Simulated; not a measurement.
## The substitutional impurity Mg_Al in AlP (F-43m) at charge 0

Wanted: the geometry of Mg_Al at charge 0 in AlP (F-43m), and the states that it brings. We take a cell of 64 host atoms with 1 Al taken out and 1 Mg put in.

Method: plane-wave PAW DFT, LDA; relaxation and single points of a defect supercell.

Most raw output is cut from this account.

### 1. The structure

The cell holds 64 atoms: 31 Al, 32 P and 1 Mg. Its edges and angles: a = 10.868 Å, b = 10.868 Å, c = 10.868 Å, α = 90.0°, β = 90.0°, γ = 90.0°. It derives from AlP (space group F-43m). Nearest the centre at fractional (0.500, 0.500, 0.500): Mg57 at 0.00 Å, P8 at 2.35 Å, P46 at 2.35 Å, P31 at 2.35 Å, P53 at 2.35 Å, Al58 at 3.84 Å, Al60 at 3.84 Å, Al59 at 3.84 Å.

Coordinates:

```xyz
64
Lattice="10.8676 0.0000 0.0000 0.0000 0.0000 -10.8676 0.0000 10.8676 0.0000" Properties=species:S:1:pos:R:3 pbc="T T T"
Al    0.0000    0.0000    0.0000
Al    0.0000    2.7169   -2.7169
Al    2.7169    2.7169    0.0000
Al    2.7169    0.0000   -2.7169
P     1.3585    4.0754   -1.3585
P     1.3585    1.3585   -4.0754
P     4.0754    1.3585   -1.3585
P     4.0754    4.0754   -4.0754
Al    0.0000    5.4338    0.0000
Al    0.0000    8.1507   -2.7169
Al    2.7169    8.1507    0.0000
Al    2.7169    5.4338   -2.7169
P     1.3585    9.5092   -1.3585
P     1.3585    6.7923   -4.0754
P     4.0754    6.7923   -1.3585
P     4.0754    9.5092   -4.0754
Al    0.0000    0.0000   -5.4338
Al    0.0000    2.7169   -8.1507
Al    2.7169    2.7169   -5.4338
Al    2.7169    0.0000   -8.1507
P     1.3585    4.0754   -6.7923
P     1.3585    1.3585   -9.5092
P     4.0754    1.3585   -6.7923
P     4.0754    4.0754   -9.5092
Al    0.0000    5.4338   -5.4338
Al    0.0000    8.1507   -8.1507
Al    2.7169    8.1507   -5.4338
Al    2.7169    5.4338   -8.1507
P     1.3585    9.5092   -6.7923
P     1.3585    6.7923   -9.5092
P     4.0754    6.7923   -6.7923
P     4.0754    9.5092   -9.5092
Al    5.4338    0.0000    0.0000
Al    5.4338    2.7169   -2.7169
Al    8.1507    2.7169    0.0000
Al    8.1507    0.0000   -2.7169
P     6.7923    4.0754   -1.3585
P     6.7923    1.3585   -4.0754
P     9.5092    1.3585   -1.3585
P     9.5092    4.0754   -4.0754
Al    5.4338    5.4338    0.0000
Al    5.4338    8.1507   -2.7169
Al    8.1507    8.1507    0.0000
Al    8.1507    5.4338   -2.7169
P     6.7923    9.5092   -1.3585
P     6.7923    6.7923   -4.0754
P     9.5092    6.7923   -1.3585
P     9.5092    9.5092   -4.0754
Al    5.4338    0.0000   -5.4338
Al    5.4338    2.7169   -8.1507
Al    8.1507    2.7169   -5.4338
Al    8.1507    0.0000   -8.1507
P     6.7923    4.0754   -6.7923
P     6.7923    1.3585   -9.5092
P     9.5092    1.3585   -6.7923
P     9.5092    4.0754   -9.5092
Mg    5.4338    5.4338   -5.4338
Al    5.4338    8.1507   -8.1507
Al    8.1507    8.1507   -5.4338
Al    8.1507    5.4338   -8.1507
P     6.7923    9.5092   -6.7923
P     6.7923    6.7923   -9.5092
P     9.5092    6.7923   -6.7923
P     9.5092    9.5092   -9.5092
```

Screening for the image-charge correction: ε∞ = 8.31, ε0 = 10.54, computed on the host (DFPT, PBEsol, on the r2SCAN cell), and a cell off the functional's own equilibrium shifts the ionic part.

The cell's shortest repeat is 10.9 Å.

Spin is on, and the cell's moment is fixed at 1 μB.

### 2. Geometry, LDA

Each atom starts 0.05 Å or so off its site in a random direction: a symmetric start keeps its symmetry, and would miss off-centre moves and Jahn–Teller distortions. Forces are taken at the zone centre alone. The electron count is odd, so at least one spin is unpaired; this run locks the moment at 1 μB.

The input, q0_M1.relax_smeared/input.yaml:

```yaml
crystal:
  lattice:
    - [5.43381788, 0.0, 0.0]
    - [0.0, 0.0, -5.43381788]
    - [0.0, 5.43381788, 0.0]
  atoms:
    - { symbol: Al, position: [0.0, 0.0, 0.0] }
    - { symbol: Al, position: [0.0, 0.5, 0.5] }
    - { symbol: Al, position: [0.5, 0.0, 0.5] }
    - { symbol: Al, position: [0.5, 0.5, 0.0] }
    - { symbol: P, position: [0.25, 0.25, 0.75] }
    - { symbol: P, position: [0.25, 0.75, 0.25] }
    - { symbol: P, position: [0.75, 0.25, 0.25] }
    - { symbol: P, position: [0.75, 0.75, 0.75] }
  supercell: [2, 2, 2]
  defects: [{ substitution: { at: 56, symbol: Mg } }]
basis:
  ecutwfc: 420
  xc_grid: 2
hamiltonian:
  xc: lda
kpoints:
  mp_grid: { grid: [1, 1, 1] }
magnetization:
  spin_polarized: true
  initial_magnetization: 1
  spin_locking: { lock_magnetization: hard }
scf:
  occupations: { method: fermi_dirac, width: 0.01 }
  max_iter: 80
output:
  forces: true
  charged_corrections: { epsilon: 8.31, static_epsilon: 10.54 }
relax:
  f_tol: 0.01
  max_steps: 80
  random_displacement: { amplitude: 0.05, seed: 799 }
checkpoint:
  write: "../q0_M1.relax_smeared.run"
  compress: false
  write_wavefunctions: true
  write_every: 100000
```

Run with:

```sh
dft run input.yaml --threads 4 --pin off --max-ram 9420MiB --backend cpu --events-out ev --progress --plain --runs-dir out
```

Wall time 55 s (4 threads of Arm Neoverse V2, shared host); peak memory 1.6 GiB.

The steps of the relaxation:

```tsv
step	energy less that of the first step (eV)	largest force component (eV/Å)
1	0.0000	1.6465
2	-1.1637	0.4940
3	-1.3224	0.0698
4	-1.3216	0.0841
5	-1.3263	0.0111
6	-1.3266	0.0049
```

Relaxation step 4 was tried and not accepted.

The atoms that moved most (Å, from the sites as typed, ahead of the random displacement, the mean shift of all atoms taken out):

```tsv
atom	dx	dy	dz	length
P8	-0.068	-0.068	0.068	0.118
P31	-0.067	0.066	-0.066	0.115
P46	0.066	0.066	0.067	0.115
P53	0.066	-0.067	-0.066	0.114
Al42	0.014	0.009	0.008	0.019
Al44	0.009	0.014	0.008	0.019
Al50	0.014	-0.008	-0.009	0.018
Al28	-0.008	0.014	-0.008	0.018
```

The largest force component ends at 0.0049 eV/Å, within the tolerance of 0.01 eV/Å. The energy fell by 1.33 eV, counted from the randomly displaced start.

Neighbours of Mg57 at the end:

```tsv
atom	distance (Å)
P46	2.468
P31	2.468
P53	2.468
P8	2.470
Al12	3.853
Al34	3.853
Al19	3.854
Al42	3.854
Al44	3.854
Al27	3.854
Al28	3.854
Al51	3.854
Al59	3.854
Al50	3.855
Al58	3.855
Al60	3.855
```

### 3. Single point

Defect states can disperse in a cell of this size, so the energy is taken again at a 2×2×2 shifted mesh, on the relaxed structure. This run also reports how far each state near the gap is spread, and the spin density at the nuclei.

The sampling is now a 2×2×2 shifted mesh.

The input, q0_M1.point/input.yaml:

```yaml
crystal:
  checkpoint: "../q0_M1.relax_smeared.run"
  host: checkpoint
basis:
  ecutwfc: 420
  xc_grid: 2
hamiltonian:
  xc: lda
kpoints:
  mp_grid: { grid: [2, 2, 2], shift: [0.5, 0.5, 0.5] }
magnetization:
  spin_polarized: true
  initial_magnetization: 1
  spin_locking: { lock_magnetization: hard }
scf:
  occupations: { method: fermi_dirac, width: 0.01 }
  max_iter: 80
output:
  forces: true
  eigenvalues: true
  charged_corrections:
    epsilon: 8.31
    static_epsilon: 10.54
    defect_position: [0.5, 0.5, 0.5]
  eigenstates: { localisation: true }
  populations: true
  efg: {}
  band_densities: [{ bands: [v1, v1] }, { bands: [c1, c1] }]
  write_density: true
  write_potential: true
  volumetric_format: npy
checkpoint:
  write: "../q0_M1.point.run"
  compress: false
  write_wavefunctions: false
  write_every: 100000
```

Elapsed: 2.5 min, on 4 threads; peak memory 4.9 GiB.

Under LDA at a 2×2×2 shifted mesh the largest force component on this structure is 0.04 eV/Å.

States next to the filling edge at the first k-point, on the run's own zero (eigenstates.tsv). The participation number counts the atoms that a state is spread over, of 64; bands count from 0.

```tsv
spin	band	energy (eV)	occupation	participation	largest share on	share
down	126	4.442	1.00	9.5	P8	0.29
down	127	4.537	1.00	45.2	P29	0.03
down	128	4.671	1.00	36.6	P31	0.06
down	129	4.672	1.00	36.5	P53	0.08
down	130	4.950	0.52	26.1	P46	0.13
down	131	4.950	0.52	26.0	P53	0.12
down	132	6.932	0.00	60.6	Al4	0.02
down	133	6.932	0.00	60.6	Al3	0.02
down	134	6.948	0.00	60.5	Al1	0.02
down	135	7.662	0.00	59.6	Al25	0.02
down	136	7.662	0.00	59.7	Al58	0.02
up	126	4.389	1.00	10.6	P8	0.27
up	127	4.519	1.00	45.2	P14	0.03
up	128	4.643	1.00	36.0	P31	0.08
up	129	4.644	1.00	36.0	P53	0.07
up	130	4.913	1.00	29.9	P31	0.11
up	131	4.913	1.00	29.9	P46	0.10
up	132	6.924	0.00	60.6	Al4	0.02
up	133	6.924	0.00	60.6	Al2	0.02
up	134	6.940	0.00	60.5	Al1	0.02
up	135	7.654	0.00	59.7	Al25	0.02
up	136	7.654	0.00	59.7	Al58	0.02
```

Löwdin populations of the atoms near the centre, and their excess over far atoms of the same element, which can also hold differences between inequivalent host sites (the log counts sites from 0):

```tsv
atom	distance from the centre (Å)	electrons	excess
Mg57	0.00	8.602	-
P46	2.46	5.565	0.257
P8	2.47	5.562	0.254
P53	2.47	5.565	0.256
P31	2.47	5.565	0.256
Al44	3.85	2.634	0.008
Al42	3.85	2.634	0.008
Al34	3.85	2.634	0.008
```

The largest moments in the atoms' spheres: P8 0.04, P53 0.04, P31 0.04, P46 0.04, P5 0.02, P7 0.02 μB.

Isotropic hyperfine couplings from the contact spin densities (Fermi contact term with core polarisation, no dipolar part), the largest:

```tsv
atom	isotope	distance from the centre (Å)	contact spin density (e/Å³)	A (MHz)
P8	31P	2.47	0.0318	8.5
P53	31P	2.47	0.0295	7.9
P31	31P	2.47	0.0295	7.9
P46	31P	2.46	0.0292	7.8
Al19	27Al	3.86	-0.0223	-3.8
Al12	27Al	3.85	-0.0222	-3.8
Al34	27Al	3.85	-0.0222	-3.8
Al60	27Al	3.86	-0.0216	-3.7
Al58	27Al	3.86	-0.0215	-3.7
Al50	27Al	3.86	-0.0215	-3.7
```

Spin density in the ac plane at fractional y = 0.500, through the centre, with atoms of Al and Mg within 0.45 Å of it.

Values in units of 1e-3 e/Å³, 13 rows by 16 columns, each cell a mean:
```
0.3 0.5 0.2 0.0 0.0 0.1 0.2 0.1 0.0 0.2 0.1 0.0 0.0 0.1 0.4 0.4
0.2 0.4 0.8 0.6 0.2 0.4 0.5 0.1 0.0 0.4 0.5 0.2 0.4 0.8 0.5 0.3
0.0 0.2 0.9 0.7 0.1 0.3 0.1 0.0 0.0 0.1 0.3 0.2 0.5 1.0 0.4 0.0
0.0 0.1 0.3 0.1 0.1 0.2 0.1 0.1 0.0 0.1 0.2 0.2 0.1 0.3 0.1 0.0
0.0 0.3 0.5 0.2 0.1 1.0 1.9 1.1 0.9 1.9 1.3 0.3 0.1 0.5 0.4 0.1
0.1 0.3 0.2 0.0 0.0 1.0 2.5 1.6 1.3 2.6 1.5 0.2 0.0 0.2 0.3 0.1
0.0 0.0 0.0 0.0 0.0 0.5 1.3 1.2 1.5 1.3 0.8 0.1 0.0 0.0 0.0 0.0
0.1 0.3 0.3 0.1 0.1 1.3 3.1 1.9 1.3 2.8 1.7 0.2 0.0 0.3 0.4 0.2
0.0 0.3 0.5 0.2 0.2 0.8 1.4 0.8 0.6 1.3 1.0 0.3 0.1 0.4 0.4 0.1
0.0 0.1 0.3 0.1 0.0 0.1 0.0 0.0 0.0 0.0 0.1 0.1 0.1 0.3 0.1 0.0
0.0 0.3 1.2 0.9 0.2 0.4 0.2 0.0 0.0 0.2 0.4 0.2 0.5 1.2 0.5 0.0
0.3 0.5 0.6 0.4 0.1 0.4 0.4 0.1 0.0 0.4 0.5 0.2 0.3 0.6 0.5 0.3
0.2 0.4 0.1 0.0 0.0 0.0 0.1 0.1 0.0 0.1 0.1 0.0 0.0 0.1 0.3 0.3
```
Columns run along a (10.9 Å), rows up along c (10.9 Å). Atoms in or near the plane, at fractional coordinates: Al at (0.00, 0.00), Al at (0.25, 0.25), Al at (0.00, 0.50), Al at (0.25, 0.75), Al at (0.50, 0.00), Al at (0.75, 0.25), Mg at (0.50, 0.50), Al at (0.75, 0.75).

Valence density in the ac plane at fractional y = 0.500, through the centre, with atoms of Al and Mg within 0.45 Å of it. It is the smooth field of the valence electrons, not physical close to the nuclei.

Ten steps, logarithmic in the rise over the least value, from '0' (0 e/Å³) to '9' (19 e/Å³), each cell a mean:
```
0011000000001100011100000001110
1111100000011111111100000001111
1111110000111111111111000111111
0001111111111000001111111111100
0000111001110000000111101111000
0000110000110000000011000110000
0000111001110000000011000110000
0000111111110000000111111111000
0011111111111000000111111111100
1111100000011000001100000011111
0111000000000135520000000001111
0011000000000179941000000000110
0011000000000168840000000001110
1111100000000113210000000001111
1111110000111000001110000111111
0001111111111000000111111111100
0000111111110000000011101111000
0000110000110000000011000110000
0000111001110000000011000110000
0000111111110000000111111111000
0011111111111100001111111111100
1111100000011111111110000011111
0111000000001110111100000001111
0011000000001100011000000000110
```
Columns run along a (10.9 Å), rows up along c (10.9 Å). Atoms in or near the plane, at fractional coordinates: Al at (0.00, 0.00), Al at (0.25, 0.25), Al at (0.00, 0.50), Al at (0.25, 0.75), Al at (0.50, 0.00), Al at (0.75, 0.25), Mg at (0.50, 0.50), Al at (0.75, 0.75).

Electrostatic potential energy in the ac plane at fractional y = 0.500, through the centre, with atoms of Al and Mg within 0.45 Å of it. With pseudopotentials it is smooth inside the atoms' cores, unlike the true potential.

Values in eV, 13 rows by 16 columns, each cell a mean:
```
 -8  -1   8   9  10   9   3  -8  -8  -1   8   9  10   9   3  -8
  5   7   7   6   5   7   7   6   5   7   7   6   5   7   7   6
  9   9   3  -8  -8   0   8   9  10   9   3  -8  -8  -1   8   9
 10   9   2  -9  -7  -2   8  10  10   9   2  -9  -7  -3   8  10
  8   8   6   3   2   6   8   8   8   8   7   3   2   6   7   8
 -7   2   8   9   9   9   6  -4  -6   4   8   9   9   8   5  -5
 -6  -4   8  10  10   9   3 -13 -14  -2   8  10  10   9   1  -9
 -3   4   8   9   9   9   7   0  -2   5   8   9   9   8   6  -2
  9   8   6  -1  -3   5   8   9   9   9   6  -1  -3   4   8   8
 10   9   1  -8  -6  -4   8  10  10   9   2  -9  -5  -4   8  10
  9   8   4  -6  -7   2   8   9   9   8   5  -6  -7   2   8   9
  2   6   7   7   7   8   7   3   2   6   7   7   7   8   7   3
 -7  -3   8  10  10   9   2  -9  -7  -3   8  10  10   9   2  -9
```
Columns run along a (10.9 Å; values clipped at the 3rd and 97th percentile), rows up along c (10.9 Å). Atoms in or near the plane, at fractional coordinates: Al at (0.00, 0.00), Al at (0.25, 0.25), Al at (0.00, 0.50), Al at (0.25, 0.75), Al at (0.50, 0.00), Al at (0.75, 0.25), Mg at (0.50, 0.50), Al at (0.75, 0.75).

### 4. One more run at this charge

The first relaxation is repeated from another random start, with a change in its input.

The input, q0_M1.try0/input.yaml:

```yaml
crystal:
  lattice:
    - [5.43381788, 0.0, 0.0]
    - [0.0, 0.0, -5.43381788]
    - [0.0, 5.43381788, 0.0]
  atoms:
    - { symbol: Al, position: [0.0, 0.0, 0.0] }
    - { symbol: Al, position: [0.0, 0.5, 0.5] }
    - { symbol: Al, position: [0.5, 0.0, 0.5] }
    - { symbol: Al, position: [0.5, 0.5, 0.0] }
    - { symbol: P, position: [0.25, 0.25, 0.75] }
    - { symbol: P, position: [0.25, 0.75, 0.25] }
    - { symbol: P, position: [0.75, 0.25, 0.25] }
    - { symbol: P, position: [0.75, 0.75, 0.75] }
  supercell: [2, 2, 2]
  defects: [{ substitution: { at: 56, symbol: Mg } }]
basis:
  ecutwfc: 420
  xc_grid: 2
hamiltonian:
  xc: lda
kpoints:
  mp_grid: { grid: [1, 1, 1] }
magnetization:
  spin_polarized: true
  initial_magnetization: 1
scf:
  occupations: { method: fermi_dirac, width: 0.01 }
  max_iter: 80
output:
  forces: true
  charged_corrections:
    epsilon: 8.31
    static_epsilon: 10.54
    defect_position: [0.5, 0.5, 0.5]
relax:
  f_tol: 0.01
  max_steps: 40
  random_displacement: { amplitude: 0.05, seed: 899 }
```

Run time: 2 min. Hardware: 4 threads; peak memory 1.6 GiB; 7.9 min of CPU time.

The change under test: free moment. Keys that steer the run, such as step limits, occupations and the start, can differ too, as the input shows.

Step by step:

```tsv
step	energy less that of the first step (eV)	largest force component (eV/Å)
1	0.0000	1.3700
2	-1.1867	0.4561
3	-1.3498	0.0871
4	-1.3536	0.0265
5	-1.3544	0.0122
6	-1.3545	0.0034
```

The atoms that moved most (Å, from the sites as typed, ahead of the random displacement, the mean shift of all atoms taken out):

```tsv
atom	dx	dy	dz	length
P53	0.067	-0.067	-0.067	0.116
P8	-0.066	-0.067	0.067	0.115
P46	0.066	0.066	0.066	0.115
P31	-0.066	0.065	-0.066	0.114
Al28	-0.008	0.015	-0.008	0.019
Al58	-0.015	0.008	-0.008	0.018
Al44	0.008	0.014	0.008	0.018
Al59	0.008	0.008	0.014	0.018
```

With the change (free moment) the relaxation ends 0.001 eV below the first, level with it.

The relaxation ends 21 meV an atom lower than the displaced start, with a largest force component of 0.0034 eV/Å.

### 5. Results

```yaml
charge: 0
total_moment: 1.00 μB, locked in the input
energy_gained_in_the_first_finished_relaxation_of_this_state_as_set_up: 1.33 eV, from the randomly displaced start
largest_displacement_from_the_ideal_sites: 0.12 Å
neighbours_of_mg57: P 2.47, P 2.47, P 2.47, P 2.47, Al 3.85, Al 3.85, Al 3.85, Al 3.85, Al 3.85, Al 3.85, Al 3.85, Al 3.85, Al 3.85, Al 3.85 Å
move_of_mg57_off_its_site: 0.00 Å
states_at_the_filling_edge: filled in part
```

In words: At charge 0 the cell relaxes by 1.33 eV from its start (a figure that depends in part on that start) in its first finished relaxation; after the last one (LDA) atoms stand up to 0.12 Å from the ideal sites. place-levels (LDA) holds charge 0 at 1 μB. The energy fell by 1.327 eV from the randomly displaced start; against the sites as typed, P8 ends farthest off, by 0.12 Å, once the mean shift is taken out. Under LDA at a 2×2×2 shifted mesh, some levels at the filling edge are filled in part, under a smearing of 0.01 eV. Under LDA the spin or a carrier reads as spread out; as far as it is, those hyperfine couplings shrink as the cell grows and aren't those of a centre alone. With the change (free moment) the relaxation ends 0.001 eV below the first, level with it. Limits: LDA makes the gap too small and tends to spread out bound carriers.

[Logs are printed without paths, hosts, clocks, repeated set-up lines and the standing remarks that a program may print on its own settings, such as how far it seeks lower states.]

[Hosts, paths, dates, database ids (printed as entryN), source tags and the programs' standing remarks are cut or masked in the printed files.]

[A defect's name tells the site on which it was built; relaxed atoms can leave that site.]

[For some hosts the program warned that the k-mesh of the response run may be too coarse for force constants and the static dielectric constant; such warnings are not shown here.]
